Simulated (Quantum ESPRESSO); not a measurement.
**Magnetic state of TiAu from several starts**

A self-consistent run ends on one state, which hangs on the start. Several orders of TiAu are started in Quantum ESPRESSO and their energies compared.

Program: Quantum ESPRESSO 7.5. Level of theory: PBEsol; plane waves with GBRV 1.5 PBEsol potentials, no spin-orbit coupling. Results are calculated unless marked as measured.

Experimental background.

“Novel Itinerant Antiferromagnet TiAu” (2014, arxiv:1409.0811) reports for TiAu, orthorhombic Pmma, by neutron diffraction (arc-melted polycrystal): moment (ordered moment per Ti, spin assumed perpendicular to b) 0.15 μB [estimated from a weak magnetic peak seen in a difference pattern, with an assumed spin …].

**1. Set-up**

It takes space group Pmma (No. 51, orthorhombic). The conventional cell has a = 4.615 Å, b = 2.955 Å, c = 4.948 Å, α = 90.00°, β = 90.00°, γ = 90.00°. Nearest to Ti lie 8 Au at 2.83 to 2.90 Å and 4 Ti at 2.91 to 2.96 Å. Au has 8 Ti at 2.83 to 2.90 Å and 4 Au at 2.89 to 2.96 Å nearest. Farther neighbours are not listed.

Structure file:

```cif
data_structure
_symmetry_space_group_name_H-M 'Pmma'
_symmetry_Int_Tables_number 51
_cell_length_a 4.6151
_cell_length_b 2.9552
_cell_length_c 4.9475
_cell_angle_alpha 90.000
_cell_angle_beta 90.000
_cell_angle_gamma 90.000
_cell_volume 67.48
loop_
_atom_site_label
_atom_site_type_symbol
_atom_site_symmetry_multiplicity
_atom_site_Wyckoff_symbol
_atom_site_fract_x
_atom_site_fract_y
_atom_site_fract_z
_atom_site_occupancy
Ti1 Ti 2 e 0.25000 0.00000 0.82019 1
Au1 Au 2 f 0.25000 0.50000 0.32411 1
```

The cell comes from Materials Project 2023-11-01, a database of computed structures, and need not be the stable phase.

**2. Start 1: ferro ++**

The signs are those of the starting moments on the seeded atoms, the atoms that are given a moment.

pw.in

```
&CONTROL
  calculation = 'scf'
  prefix = 'pwscf'
  outdir = './tmp'
  pseudo_dir = './pseudo'
  disk_io = 'nowf'
/
&SYSTEM
  ibrav = 0
  nat = 4
  ntyp = 2
  ecutwfc = 40
  ecutrho = 280
  nbnd = 33
  occupations = 'smearing'
  smearing = 'fd'
  degauss = 0.00734986
  nspin = 2
  starting_magnetization(1) = 0.0833
  starting_magnetization(2) = 0
/
&ELECTRONS
  conv_thr = 8d-09
  electron_maxstep = 150
  mixing_beta = 0.3
/
ATOMIC_SPECIES
Ti     47.8670 ti_pbesol_v1.4.uspp.F.UPF
Au    196.9666 au_pbesol_v1.uspp.F.UPF
CELL_PARAMETERS angstrom
   4.6150713700    0.0000000000    0.0000000000
   0.0000000000    2.9551944000    0.0000000000
   0.0000000000    0.0000000000    4.9475130000
ATOMIC_POSITIONS crystal
Ti      0.2500000000    0.0000000000    0.8201905100
Ti      0.7500000000    0.0000000000    0.1798094900
Au      0.2500000000    0.5000000000    0.3241104800
Au      0.7500000000    0.5000000000    0.6758895200
K_POINTS automatic
8 8 8 0 0 0
```

Launch:

```sh
> OMP_NUM_THREADS=1 mpirun -n 4 pw.x -nk 4 -in pw.in > pw.out
```

The log of the run:

```text
Program PWSCF v.7.5 starts

     Message from routine setup:
     using ibrav=0 with symmetry is DISCOURAGED, use correct ibrav instead

     K-points division:     npool     =       4
     Subspace diagonalization in iterative solution of the eigenvalue problem:

     G-vector sticks info
     --------------------
     sticks:   dense  smooth     PW     G-vecs:    dense   smooth      PW
     Sum        1083     621    191                35975    15553    2731

     Using Slab Decomposition

     bravais-lattice index     =            0
     lattice parameter (alat)  =       8.7212  a.u.
     unit-cell volume          =     455.3528 (a.u.)^3
     number of atoms/cell      =            4
     number of atomic types    =            2
     number of electrons       =        46.00
     number of Kohn-Sham states=           33
     kinetic-energy cutoff     =      40.0000  Ry
     charge density cutoff     =     280.0000  Ry
     scf convergence threshold =      8.0E-09
     mixing beta               =       0.3000
     number of iterations used =            8  plain     mixing
     Exchange-correlation= SLA  PW   PSX  PSC
                           (   1   4  10   8   0   0   0)

     celldm(1)=   8.721221  celldm(2)=   0.000000  celldm(3)=   0.000000
     celldm(4)=   0.000000  celldm(5)=   0.000000  celldm(6)=   0.000000

     crystal axes: (cart. coord. in units of alat)
               a(1) = (   1.000000   0.000000   0.000000 )
               a(2) = (   0.000000   0.640336   0.000000 )
               a(3) = (   0.000000   0.000000   1.072034 )

     reciprocal axes: (cart. coord. in units 2 pi/alat)
               b(1) = (  1.000000  0.000000  0.000000 )
               b(2) = (  0.000000  1.561681  0.000000 )
               b(3) = (  0.000000  0.000000  0.932806 )

     PseudoPot. # 1 for Ti read from file:
     ti_pbesol_v1.4.uspp.F.UPF
     Pseudo is Ultrasoft + core correction, Zval = 12.0
     Generated by new atomic code, or converted to UPF format
     Using radial grid of  851 points,  6 beta functions with:
                l(1) =   0
                l(2) =   0
                l(3) =   1
                l(4) =   1
                l(5) =   2
                l(6) =   2
     Q(r) pseudized with  6 coefficients,  rinner =    1.000   1.000   1.000
                                                       1.000   1.000

     PseudoPot. # 2 for Au read from file:
     au_pbesol_v1.uspp.F.UPF
     Pseudo is Ultrasoft + core correction, Zval = 11.0
     Generated by new atomic code, or converted to UPF format
     Using radial grid of  985 points,  7 beta functions with:
                l(1) =   0
                l(2) =   0
                l(3) =   1
                l(4) =   1
                l(5) =   2
                l(6) =   2
                l(7) =   3
     Q(r) pseudized with  6 coefficients,  rinner =    1.900   1.900   1.900
                                                       1.900   1.900   1.900
                                                       1.900

     atomic species   valence    mass     pseudopotential
     Ti               12.00    47.86700     Ti( 1.00)
     Au               11.00   196.96660     Au( 1.00)

     Starting magnetic structure
     atomic species   magnetization
     Ti              0.083
     Au              0.000

      8 Sym. Ops., with inversion, found ( 4 have fractional translation)

   Cartesian axes

     site n.     atom                  positions (alat units)
         1        Ti     tau(   1) = (   0.2500000   0.0000000   0.8792720  )
         2        Ti     tau(   2) = (   0.7500000   0.0000000   0.1927619  )
         3        Au     tau(   3) = (   0.2500000   0.3201678   0.3474574  )
         4        Au     tau(   4) = (   0.7500000   0.3201678   0.7245765  )

     number of k points=   125  Fermi-Dirac smearing, width (Ry)=  0.0073

     Number of k-points >= 100: set verbosity='high' to print them.

     Dense  grid:    35975 G-vectors     FFT dimensions: (  48,  30,  50)

     Smooth grid:    15553 G-vectors     FFT dimensions: (  36,  24,  40)

     Check: negative core charge=   -0.000003
     Generating pointlists ...
     new r_m :   0.2531 (alat units)  2.2072 (a.u.) for type    1
     new r_m :   0.2531 (alat units)  2.2072 (a.u.) for type    2

     Initial potential from superposition of free atoms

     starting charge      43.9997, renormalised to      46.0000

     negative rho (up, down):  1.503E-03 1.271E-03
     Starting wfcs are   38 randomized atomic wfcs

     Self-consistent Calculation

     iteration #  1     ecut=    40.00 Ry     beta= 0.30
     Davidson diagonalization with overlap
     ethr =  1.00E-02,  avg # of iterations =  3.0

     negative rho (up, down):  8.898E-04 9.224E-04

     total energy              =    -461.47974272 Ry
     estimated scf accuracy    <      16.74542430 Ry

     total magnetization       =     0.74 Bohr mag/cell
     absolute magnetization    =     1.33 Bohr mag/cell

     iteration #  2     ecut=    40.00 Ry     beta= 0.30
     Davidson diagonalization with overlap
     ethr =  1.00E-02,  avg # of iterations =  3.6

     negative rho (up, down):  1.047E-03 1.077E-03

     total energy              =    -467.87010013 Ry
     estimated scf accuracy    <       9.35741597 Ry

     total magnetization       =     0.18 Bohr mag/cell
     absolute magnetization    =     0.18 Bohr mag/cell

     iteration #  3     ecut=    40.00 Ry     beta= 0.30
     Davidson diagonalization with overlap
     ethr =  1.00E-02,  avg # of iterations =  1.9

     negative rho (up, down):  1.172E-03 1.275E-03

     total energy              =    -467.30052391 Ry
     estimated scf accuracy    <       2.28137214 Ry

     total magnetization       =     0.58 Bohr mag/cell
     absolute magnetization    =     0.60 Bohr mag/cell

     [... further iterations left out ...]

     iteration # 21     ecut=    40.00 Ry     beta= 0.30
     Davidson diagonalization with overlap
     ethr =  1.04E-08,  avg # of iterations =  2.0

     negative rho (up, down):  6.695E-04 1.358E-03

     total energy              =    -467.91851976 Ry
     estimated scf accuracy    <       0.00000100 Ry

     total magnetization       =     1.63 Bohr mag/cell
     absolute magnetization    =     1.65 Bohr mag/cell

     iteration # 22     ecut=    40.00 Ry     beta= 0.30
     Davidson diagonalization with overlap
     ethr =  2.18E-09,  avg # of iterations =  3.1

     negative rho (up, down):  6.649E-04 1.363E-03

     total energy              =    -467.91852793 Ry
     estimated scf accuracy    <       0.00000048 Ry

     total magnetization       =     1.60 Bohr mag/cell
     absolute magnetization    =     1.63 Bohr mag/cell

     iteration # 23     ecut=    40.00 Ry     beta= 0.30
     Davidson diagonalization with overlap
     ethr =  1.03E-09,  avg # of iterations =  3.0

     negative rho (up, down):  6.638E-04 1.364E-03

     total energy              =    -467.91853214 Ry
     estimated scf accuracy    <       0.00000005 Ry

     total magnetization       =     1.62 Bohr mag/cell
     absolute magnetization    =     1.64 Bohr mag/cell

     iteration # 24     ecut=    40.00 Ry     beta= 0.30
     Davidson diagonalization with overlap
     ethr =  1.17E-10,  avg # of iterations =  3.1

     negative rho (up, down):  6.638E-04 1.364E-03

     Magnetic moment per site  (integrated on atomic sphere of radius R)
     atom   1 (R=0.253)  charge= 10.3495  magn=  0.6409
     atom   2 (R=0.253)  charge= 10.3495  magn=  0.6409
     atom   3 (R=0.253)  charge=  9.3068  magn=  0.0300
     atom   4 (R=0.253)  charge=  9.3068  magn=  0.0300

     End of self-consistent calculation

     Number of k-points >= 100: set verbosity='high' to print the bands.

     the Fermi energy is    15.0000 ev

!    total energy              =    -467.91853252 Ry
     estimated scf accuracy    <          7.0E-09 Ry
     smearing contrib. (-TS)   =      -0.01006511 Ry
     internal energy E=F+TS    =    -467.90846741 Ry

     The total energy is F=E-TS. E is the sum of the following terms:
     one-electron contribution =     -56.77907388 Ry
     hartree contribution      =      63.99274819 Ry
     xc contribution           =    -159.60269286 Ry
     ewald contribution        =    -315.51944886 Ry

     total magnetization       =     1.63 Bohr mag/cell
     absolute magnetization    =     1.65 Bohr mag/cell

     convergence has been achieved in  24 iterations

=------------------------------------------------------------------------------=
   JOB DONE.
=------------------------------------------------------------------------------=
```

It took 2.7 min on 4 MPI ranks of Arm Neoverse V1, shared host; peak memory 0.85 GiB; 11 min of CPU time.

Spin moment in the atom's sphere by atom:

```
atom  spin moment in the atom's sphere (μB)
 Ti1                                  0.641
 Ti2                                  0.641
 Au3                                  0.030
 Au4                                  0.030
```

This step gave:

- smearing term TS: 0.1369 eV
- magnetization: 1.628 μB
- absolute magnetization: 1.649 μB
- final state: ferromagnetic

**3. Start 2: antiferro +−**

pw.in, as its differences from that of step 2:

```diff
@@ -10,6 +10,6 @@
   nat = 4
-  ntyp = 2
+  ntyp = 3
   ecutwfc = 40
   ecutrho = 280
-  nbnd = 33
+  nbnd = 32
   occupations = 'smearing'
@@ -19,3 +19,4 @@
   starting_magnetization(1) = 0.0833
-  starting_magnetization(2) = 0
+  starting_magnetization(2) = -0.0833
+  starting_magnetization(3) = 0
 /
@@ -27,3 +28,4 @@
 ATOMIC_SPECIES
-Ti     47.8670 ti_pbesol_v1.4.uspp.F.UPF
+Ti1    47.8670 ti_pbesol_v1.4.uspp.F.UPF
+Ti2    47.8670 ti_pbesol_v1.4.uspp.F.UPF
 Au    196.9666 au_pbesol_v1.uspp.F.UPF
@@ -34,4 +36,4 @@
 ATOMIC_POSITIONS crystal
-Ti      0.2500000000    0.0000000000    0.8201905100
-Ti      0.7500000000    0.0000000000    0.1798094900
+Ti1     0.2500000000    0.0000000000    0.8201905100
+Ti2     0.7500000000    0.0000000000    0.1798094900
 Au      0.2500000000    0.5000000000    0.3241104800
```

The log of the run:

```text
[banner, memory and clock lines left out]
Program PWSCF v.7.5 starts

     Message from routine setup:
     using ibrav=0 with symmetry is DISCOURAGED, use correct ibrav instead

     bravais-lattice index     =            0
     lattice parameter (alat)  =       8.7212  a.u.
     unit-cell volume          =     455.3528 (a.u.)^3
     number of atoms/cell      =            4
     number of atomic types    =            3
     number of electrons       =        46.00
     number of Kohn-Sham states=           32
     kinetic-energy cutoff     =      40.0000  Ry
     charge density cutoff     =     280.0000  Ry
     scf convergence threshold =      8.0E-09
     mixing beta               =       0.3000
     number of iterations used =            8  plain     mixing
     Exchange-correlation= SLA  PW   PSX  PSC
                           (   1   4  10   8   0   0   0)

     celldm(1)=   8.721221  celldm(2)=   0.000000  celldm(3)=   0.000000
     celldm(4)=   0.000000  celldm(5)=   0.000000  celldm(6)=   0.000000

     crystal axes: (cart. coord. in units of alat)
               a(1) = (   1.000000   0.000000   0.000000 )
               a(2) = (   0.000000   0.640336   0.000000 )
               a(3) = (   0.000000   0.000000   1.072034 )

     reciprocal axes: (cart. coord. in units 2 pi/alat)
               b(1) = (  1.000000  0.000000  0.000000 )
               b(2) = (  0.000000  1.561681  0.000000 )
               b(3) = (  0.000000  0.000000  0.932806 )

     PseudoPot. # 1 for Ti read from file:
     ti_pbesol_v1.4.uspp.F.UPF
     Pseudo is Ultrasoft + core correction, Zval = 12.0

     PseudoPot. # 2 for Ti read from file:
     ti_pbesol_v1.4.uspp.F.UPF
     Pseudo is Ultrasoft + core correction, Zval = 12.0

     PseudoPot. # 3 for Au read from file:
     au_pbesol_v1.uspp.F.UPF
     Pseudo is Ultrasoft + core correction, Zval = 11.0

     atomic species   valence    mass     pseudopotential
     Ti1              12.00    47.86700     Ti( 1.00)
     Ti2              12.00    47.86700     Ti( 1.00)
     Au               11.00   196.96660     Au( 1.00)

     Starting magnetic structure
     atomic species   magnetization
     Ti1             0.083
     Ti2            -0.083
     Au              0.000

      4 Sym. Ops. (no inversion) found ( 2 have fractional translation)

   Cartesian axes

     site n.     atom                  positions (alat units)
         1        Ti1    tau(   1) = (   0.2500000   0.0000000   0.8792720  )
         2        Ti2    tau(   2) = (   0.7500000   0.0000000   0.1927619  )
         3        Au     tau(   3) = (   0.2500000   0.3201678   0.3474574  )
         4        Au     tau(   4) = (   0.7500000   0.3201678   0.7245765  )

     number of k points=   125  Fermi-Dirac smearing, width (Ry)=  0.0073

     Number of k-points >= 100: set verbosity='high' to print them.

     Dense  grid:    35975 G-vectors     FFT dimensions: (  48,  30,  50)

     Smooth grid:    15553 G-vectors     FFT dimensions: (  36,  24,  40)

     Check: negative core charge=   -0.000003
     Generating pointlists ...
     new r_m :   0.2531 (alat units)  2.2072 (a.u.) for type    1
     new r_m :   0.2531 (alat units)  2.2072 (a.u.) for type    2
     new r_m :   0.2531 (alat units)  2.2072 (a.u.) for type    3

     Initial potential from superposition of free atoms

     starting charge      43.9997, renormalised to      46.0000

     negative rho (up, down):  1.387E-03 1.387E-03
     Starting wfcs are   38 randomized atomic wfcs

     Self-consistent Calculation

     iteration #  1     ecut=    40.00 Ry     beta= 0.30
     Davidson diagonalization with overlap
     ethr =  1.00E-02,  avg # of iterations =  2.8

     negative rho (up, down):  9.025E-04 9.025E-04

     total energy              =    -461.50584140 Ry
     estimated scf accuracy    <      16.68432355 Ry

     total magnetization       =     0.00 Bohr mag/cell
     absolute magnetization    =     1.43 Bohr mag/cell

     iteration #  2     ecut=    40.00 Ry     beta= 0.30
     Davidson diagonalization with overlap
     ethr =  1.00E-02,  avg # of iterations =  3.8

     negative rho (up, down):  1.059E-03 1.059E-03

     total energy              =    -467.86203827 Ry
     estimated scf accuracy    <       9.38179716 Ry

     total magnetization       =     0.00 Bohr mag/cell
     absolute magnetization    =     0.14 Bohr mag/cell

     [... further iterations left out ...]

     iteration # 22     ecut=    40.00 Ry     beta= 0.30
     Davidson diagonalization with overlap
     ethr =  1.25E-10,  avg # of iterations =  2.5

     negative rho (up, down):  1.017E-03 1.017E-03

     total energy              =    -467.91620274 Ry
     estimated scf accuracy    <          9.7E-09 Ry

     total magnetization       =    -0.00 Bohr mag/cell
     absolute magnetization    =     0.00 Bohr mag/cell

     iteration # 23     ecut=    40.00 Ry     beta= 0.30
     Davidson diagonalization with overlap
     ethr =  2.10E-11,  avg # of iterations =  2.8

     negative rho (up, down):  1.017E-03 1.017E-03

     Magnetic moment per site  (integrated on atomic sphere of radius R)
     atom   1 (R=0.253)  charge= 10.3493  magn= -0.0010
     atom   2 (R=0.253)  charge= 10.3493  magn=  0.0001
     atom   3 (R=0.253)  charge=  9.3044  magn= -0.0000
     atom   4 (R=0.253)  charge=  9.3044  magn= -0.0000

     End of self-consistent calculation

     Number of k-points >= 100: set verbosity='high' to print the bands.

     the Fermi energy is    14.9908 ev

!    total energy              =    -467.91620276 Ry
     estimated scf accuracy    <          3.9E-09 Ry
     smearing contrib. (-TS)   =      -0.01365405 Ry
     internal energy E=F+TS    =    -467.90254871 Ry

     The total energy is F=E-TS. E is the sum of the following terms:
     one-electron contribution =     -56.76994773 Ry
     hartree contribution      =      63.95427273 Ry
     xc contribution           =    -159.56742484 Ry
     ewald contribution        =    -315.51944886 Ry

     total magnetization       =    -0.00 Bohr mag/cell
     absolute magnetization    =     0.00 Bohr mag/cell

     convergence has been achieved in  23 iterations
```

It took 2.5 min on 4 MPI ranks; peak memory 0.86 GiB; 9.9 min of CPU time.

Spin moment in the atom's sphere by atom:

```
atom  spin moment in the atom's sphere (μB)
 Ti1                                -0.0010
 Ti2                                 0.0001
 Au3                                 0.0000
 Au4                                 0.0000
```

Read from the output:

| Property | Result |
| --- | --- |
| smearing term TS | 0.1858 eV |
| magnetization | 0 μB |
| absolute magnetization | 0 μB |
| final state | non-magnetic |

(Part 1 of 2 ends here.)

[Logs and program files are shortened in this print: banners, set-up blocks, solver, clock and traceback lines can be left out without a mark of their own.]

[Logs are printed without paths, hosts, clocks, repeated set-up lines and the standing remarks that a program may print on its own settings, such as how far it seeks lower states.]

[Hosts, paths, dates, database ids (printed as entryN), source tags and the programs' standing remarks are cut or masked in the printed files.]

[Where a cell is said to come from a database of computed structures, the database is the Materials Project.]
